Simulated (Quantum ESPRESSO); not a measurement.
# CeSb: which magnetic order is lowest

Does CeSb prefer parallel or opposed moments, or none?

Calculated with Quantum ESPRESSO 7.5; PBE with U = 3.6 eV on Ce f (atomic projectors); plane waves with SSSP 1.3 efficiency PBE potentials, no spin-orbit coupling.

The database entry behind the starting cell differs from later determinations by our own check (about 0.3 % short), so it need not match the best structure at ambient conditions.

### 1. Set-up

The structure is cubic, space group Fm-3m (No. 225). The conventional cell has a = 6.399 Å, b = 6.399 Å, c = 6.399 Å, α = 90.00°, β = 90.00°, γ = 90.00°. Nearest to Ce lie 6 Sb at 3.20 Å. Nearest to Sb lie 6 Ce at 3.20 Å. Farther neighbours are not listed.

The cell comes from the Crystallography Open Database.

### 2. Start 1: ferro +

The signs are those of the starting moments on the seeded atoms, the atoms that are given a moment.

Contents of pw.in:

```
&CONTROL
  calculation = 'scf'
  prefix = 'pwscf'
  outdir = './tmp'
  pseudo_dir = './pseudo'
  disk_io = 'nowf'
/
&SYSTEM
  ibrav = 0
  nat = 2
  ntyp = 2
  ecutwfc = 50
  ecutrho = 400
  nbnd = 21
  occupations = 'smearing'
  smearing = 'fd'
  degauss = 0.00999582
  nspin = 2
  starting_magnetization(1) = 0.0833
  starting_magnetization(2) = 0
/
&ELECTRONS
  conv_thr = 4d-09
  electron_maxstep = 150
  mixing_beta = 0.3
/
ATOMIC_SPECIES
Ce    140.1160 Ce.paw.z_12.atompaw.wentzcovitch.v1.2.upf
Sb    121.7600 sb_pbe_v1.4.uspp.F.UPF
CELL_PARAMETERS bohr
   0.0000000000    6.0461787357    6.0461787357
   6.0461787357    0.0000000000    6.0461787357
   6.0461787357    6.0461787357    0.0000000000
ATOMIC_POSITIONS crystal
Ce      0.0000000000    0.0000000000    0.0000000000
Sb      0.5000000000    0.5000000000    0.5000000000
K_POINTS automatic
8 8 8 0 0 0
HUBBARD {atomic}
U Ce-4f 3.6000
```

Started as:

```sh
$ OMP_NUM_THREADS=1 mpirun -n 4 pw.x -nk 4 -in pw.in > pw.out
```

The program printed:

```text
Program PWSCF v.7.5 starts

     file Ce.paw.z_12.atompaw.wentzcovitch.v1.2.upf: wavefunction(s)  6S 0P 5D 0D 4F 0F renormalized
     Message from routine setup:
     using ibrav=0 with symmetry is DISCOURAGED, use correct ibrav instead

     K-points division:     npool     =       4
     Subspace diagonalization in iterative solution of the eigenvalue problem:

     G-vector sticks info
     --------------------
     sticks:   dense  smooth     PW     G-vecs:    dense   smooth      PW
     Sum        2017    1015    301                59679    21187    3479

     Using Slab Decomposition

     bravais-lattice index     =            0
     lattice parameter (alat)  =       8.5506  a.u.
     unit-cell volume          =     442.0516 (a.u.)^3
     number of atoms/cell      =            2
     number of atomic types    =            2
     number of electrons       =        27.00
     number of Kohn-Sham states=           21
     kinetic-energy cutoff     =      50.0000  Ry
     charge density cutoff     =     400.0000  Ry
     scf convergence threshold =      4.0E-09
     mixing beta               =       0.3000
     number of iterations used =            8  plain     mixing
     Exchange-correlation=  SLA  PW   PBX  PBC
                           (   1   4   3   4   0   0   0)
     Hubbard projectors: atomic
     Hubbard parameters of DFT+U (Dudarev formulation) in eV:
     U(Ce-4f) =  3.6000

     Internal variables: lda_plus_u =T, lda_plus_u_kind = 0

     Internal variables: orbital_resolved =F, hub_pot_fix =F, apply_U = F

     celldm(1)=   8.550588  celldm(2)=   0.000000  celldm(3)=   0.000000
     celldm(4)=   0.000000  celldm(5)=   0.000000  celldm(6)=   0.000000

     crystal axes: (cart. coord. in units of alat)
               a(1) = (   0.000000   0.707107   0.707107 )
               a(2) = (   0.707107   0.000000   0.707107 )
               a(3) = (   0.707107   0.707107   0.000000 )

     reciprocal axes: (cart. coord. in units 2 pi/alat)
               b(1) = ( -0.707107  0.707107  0.707107 )
               b(2) = (  0.707107 -0.707107  0.707107 )
               b(3) = (  0.707107  0.707107 -0.707107 )

     PseudoPot. # 1 for Ce read from file:
     Ce.paw.z_12.atompaw.wentzcovitch.v1.2.upf
     Pseudo is Projector augmented-wave + core cor, Zval = 12.0
     Generated using ATOMPAW code
     Shape of augmentation charge: BESSEL
     Using radial grid of 1102 points,  8 beta functions with:
                l(1) =   0
                l(2) =   0
                l(3) =   1
                l(4) =   1
                l(5) =   2
                l(6) =   2
                l(7) =   3
                l(8) =   3
     Q(r) pseudized with 0 coefficients

     PseudoPot. # 2 for Sb read from file:
     sb_pbe_v1.4.uspp.F.UPF
     Pseudo is Ultrasoft + core correction, Zval = 15.0
     Generated by new atomic code, or converted to UPF format
     Using radial grid of  891 points,  6 beta functions with:
                l(1) =   0
                l(2) =   0
                l(3) =   1
                l(4) =   1
                l(5) =   2
                l(6) =   2
     Q(r) pseudized with  8 coefficients,  rinner =    1.350   1.350   1.350
                                                       1.350   1.350

     atomic species   valence    mass     pseudopotential
     Ce               12.00   140.11600     Ce( 1.00)
     Sb               15.00   121.76000     Sb( 1.00)

     Starting magnetic structure
     atomic species   magnetization
     Ce              0.083
     Sb              0.000

     48 Sym. Ops., with inversion, found

   Cartesian axes

     site n.     atom                  positions (alat units)
         1        Ce     tau(   1) = (   0.0000000   0.0000000   0.0000000  )
         2        Sb     tau(   2) = (   0.7071068   0.7071068   0.7071068  )

     number of k points=    29  Fermi-Dirac smearing, width (Ry)=  0.0100
                       cart. coord. in units 2pi/alat
        k(    1) = (   0.0000000   0.0000000   0.0000000), wk =   0.0019531
        k(    2) = (   0.0883883   0.0883883  -0.0883883), wk =   0.0156250
        k(    3) = (   0.1767767   0.1767767  -0.1767767), wk =   0.0156250
        k(    4) = (   0.2651650   0.2651650  -0.2651650), wk =   0.0156250
        k(    5) = (  -0.3535534  -0.3535534   0.3535534), wk =   0.0078125
        [... 24 further k-points ...]

     Dense  grid:    59679 G-vectors     FFT dimensions: (  60,  60,  60)

     Smooth grid:    21187 G-vectors     FFT dimensions: (  40,  40,  40)

     Check: negative core charge=   -0.000001
     Generating pointlists ...
     new r_m :   0.2917 (alat units)  2.4940 (a.u.) for type    1
     new r_m :   0.2917 (alat units)  2.4940 (a.u.) for type    2

     Initial potential from superposition of free atoms

     starting charge      25.9930, renormalised to      27.0000

     STARTING HUBBARD OCCUPATIONS:

     =================== HUBBARD OCCUPATIONS ===================
     ------------------------ ATOM    1 ------------------------
     Tr[ns(  1)] (up, down, total) =   1.00000  0.00000  1.00000
     Atomic magnetic moment for atom   1 =   1.00000
     [... lines left out ...]
     Number of occupied Hubbard levels =    1.0000

     Atomic wfc used for Hubbard projectors are NOT orthogonalized

     Starting wfcs are   41 randomized atomic wfcs
     Checking if some PAW data can be deallocated...

     Self-consistent Calculation

     iteration #  1     ecut=    50.00 Ry     beta= 0.30
     Davidson diagonalization with overlap
     ethr =  1.00E-02,  avg # of iterations =  2.0

     =================== HUBBARD OCCUPATIONS ===================
     ------------------------ ATOM    1 ------------------------
     Tr[ns(  1)] (up, down, total) =   0.13861  0.07690  0.21552
     Atomic magnetic moment for atom   1 =   0.06171
     [... lines left out ...]
     Number of occupied Hubbard levels =    0.2155

     total energy              =    -666.93313150 Ry
     estimated scf accuracy    <       0.87144860 Ry

     total magnetization       =     0.22 Bohr mag/cell
     absolute magnetization    =     0.27 Bohr mag/cell

     iteration #  2     ecut=    50.00 Ry     beta= 0.30
     Davidson diagonalization with overlap
     ethr =  3.23E-03,  avg # of iterations =  2.8

     total energy              =    -666.98795026 Ry
     estimated scf accuracy    <       0.26682900 Ry

     total magnetization       =     1.13 Bohr mag/cell
     absolute magnetization    =     1.16 Bohr mag/cell

     iteration #  3     ecut=    50.00 Ry     beta= 0.30
     Davidson diagonalization with overlap
     ethr =  9.88E-04,  avg # of iterations =  3.0

     negative rho (up, down):  0.000E+00 7.161E-06

     total energy              =    -666.99776512 Ry
     estimated scf accuracy    <       0.12155667 Ry

     total magnetization       =     0.52 Bohr mag/cell
     absolute magnetization    =     0.56 Bohr mag/cell

     [... further iterations left out ...]

     iteration # 18     ecut=    50.00 Ry     beta= 0.30
     Davidson diagonalization with overlap
     c_bands:  2 eigenvalues not converged
     ethr =  5.35E-09,  avg # of iterations =  2.8

     negative rho (up, down):  0.000E+00 2.538E-03

     total energy              =    -667.03082982 Ry
     estimated scf accuracy    <       0.00000067 Ry

     total magnetization       =     0.82 Bohr mag/cell
     absolute magnetization    =     0.88 Bohr mag/cell

     iteration # 19     ecut=    50.00 Ry     beta= 0.30
     Davidson diagonalization with overlap
     ethr =  2.49E-09,  avg # of iterations =  3.4

     negative rho (up, down):  0.000E+00 2.536E-03

     total energy              =    -667.03083008 Ry
     estimated scf accuracy    <       0.00000003 Ry

     total magnetization       =     0.82 Bohr mag/cell
     absolute magnetization    =     0.88 Bohr mag/cell

     iteration # 20     ecut=    50.00 Ry     beta= 0.30
     Davidson diagonalization with overlap
     ethr =  1.29E-10,  avg # of iterations =  6.7

     negative rho (up, down):  0.000E+00 2.539E-03

     total energy              =    -667.03083012 Ry
     estimated scf accuracy    <       0.00000001 Ry

     total magnetization       =     0.82 Bohr mag/cell
     absolute magnetization    =     0.88 Bohr mag/cell

     iteration # 21     ecut=    50.00 Ry     beta= 0.30
     Davidson diagonalization with overlap
     ethr =  4.40E-11,  avg # of iterations =  2.2

     negative rho (up, down):  0.000E+00 2.540E-03

     Magnetic moment per site  (integrated on atomic sphere of radius R)
     atom   1 (R=0.292)  charge=  9.4326  magn=  0.8004
     atom   2 (R=0.292)  charge= 13.5913  magn= -0.0282

     End of self-consistent calculation

     =================== HUBBARD OCCUPATIONS ===================
     ------------------------ ATOM    1 ------------------------
     Tr[ns(  1)] (up, down, total) =   0.92108  0.10062  1.02170
     Atomic magnetic moment for atom   1 =   0.82045
     [... lines left out ...]
     Number of occupied Hubbard levels =    1.0217

     [... lines left out ...]
     the Fermi energy is    10.8179 ev

!    total energy              =    -667.03083012 Ry
     estimated scf accuracy    <          3.7E-09 Ry
     smearing contrib. (-TS)   =      -0.02438298 Ry
     internal energy E=F+TS    =    -667.00644714 Ry

     The total energy is F=E-TS. E is the sum of the following terms:
     one-electron contribution =     -95.73585274 Ry
     hartree contribution      =      63.55474585 Ry
     xc contribution           =     -57.78887672 Ry
     ewald contribution        =    -172.35001106 Ry
     Hubbard energy            =       0.11882091 Ry
     one-center paw contrib.   =    -404.80527339 Ry

     total magnetization       =     0.82 Bohr mag/cell
     absolute magnetization    =     0.88 Bohr mag/cell

     convergence has been achieved in  21 iterations

=------------------------------------------------------------------------------=
   JOB DONE.
=------------------------------------------------------------------------------=
```

The job ended after 70 s (4 MPI ranks of Arm Neoverse V1, shared host; peak memory 0.96 GiB; 4.7 min of CPU time).

Spin moment in the atom's sphere by atom:

```
atom  spin moment in the atom's sphere (μB)
 Ce1                                  0.800
 Sb2                                 -0.028
```

This step gave:

```yaml
smearing_term_ts: 0.3317 eV
magnetization: 0.823 μB
absolute_magnetization: 0.884 μB
final_state: ferromagnetic
```

(Continued in part 2 of 2.)

[Logs and program files are shortened in this print: banners, set-up blocks, solver, clock and traceback lines can be left out without a mark of their own.]

[Logs are printed without paths, hosts, clocks, repeated set-up lines and the standing remarks that a program may print on its own settings, such as how far it seeks lower states.]

[Hosts, paths, dates, database ids (printed as entryN), source tags and the programs' standing remarks are cut or masked in the printed files.]

[Where a cell is said to come from a database of computed structures, the database is the Materials Project.]
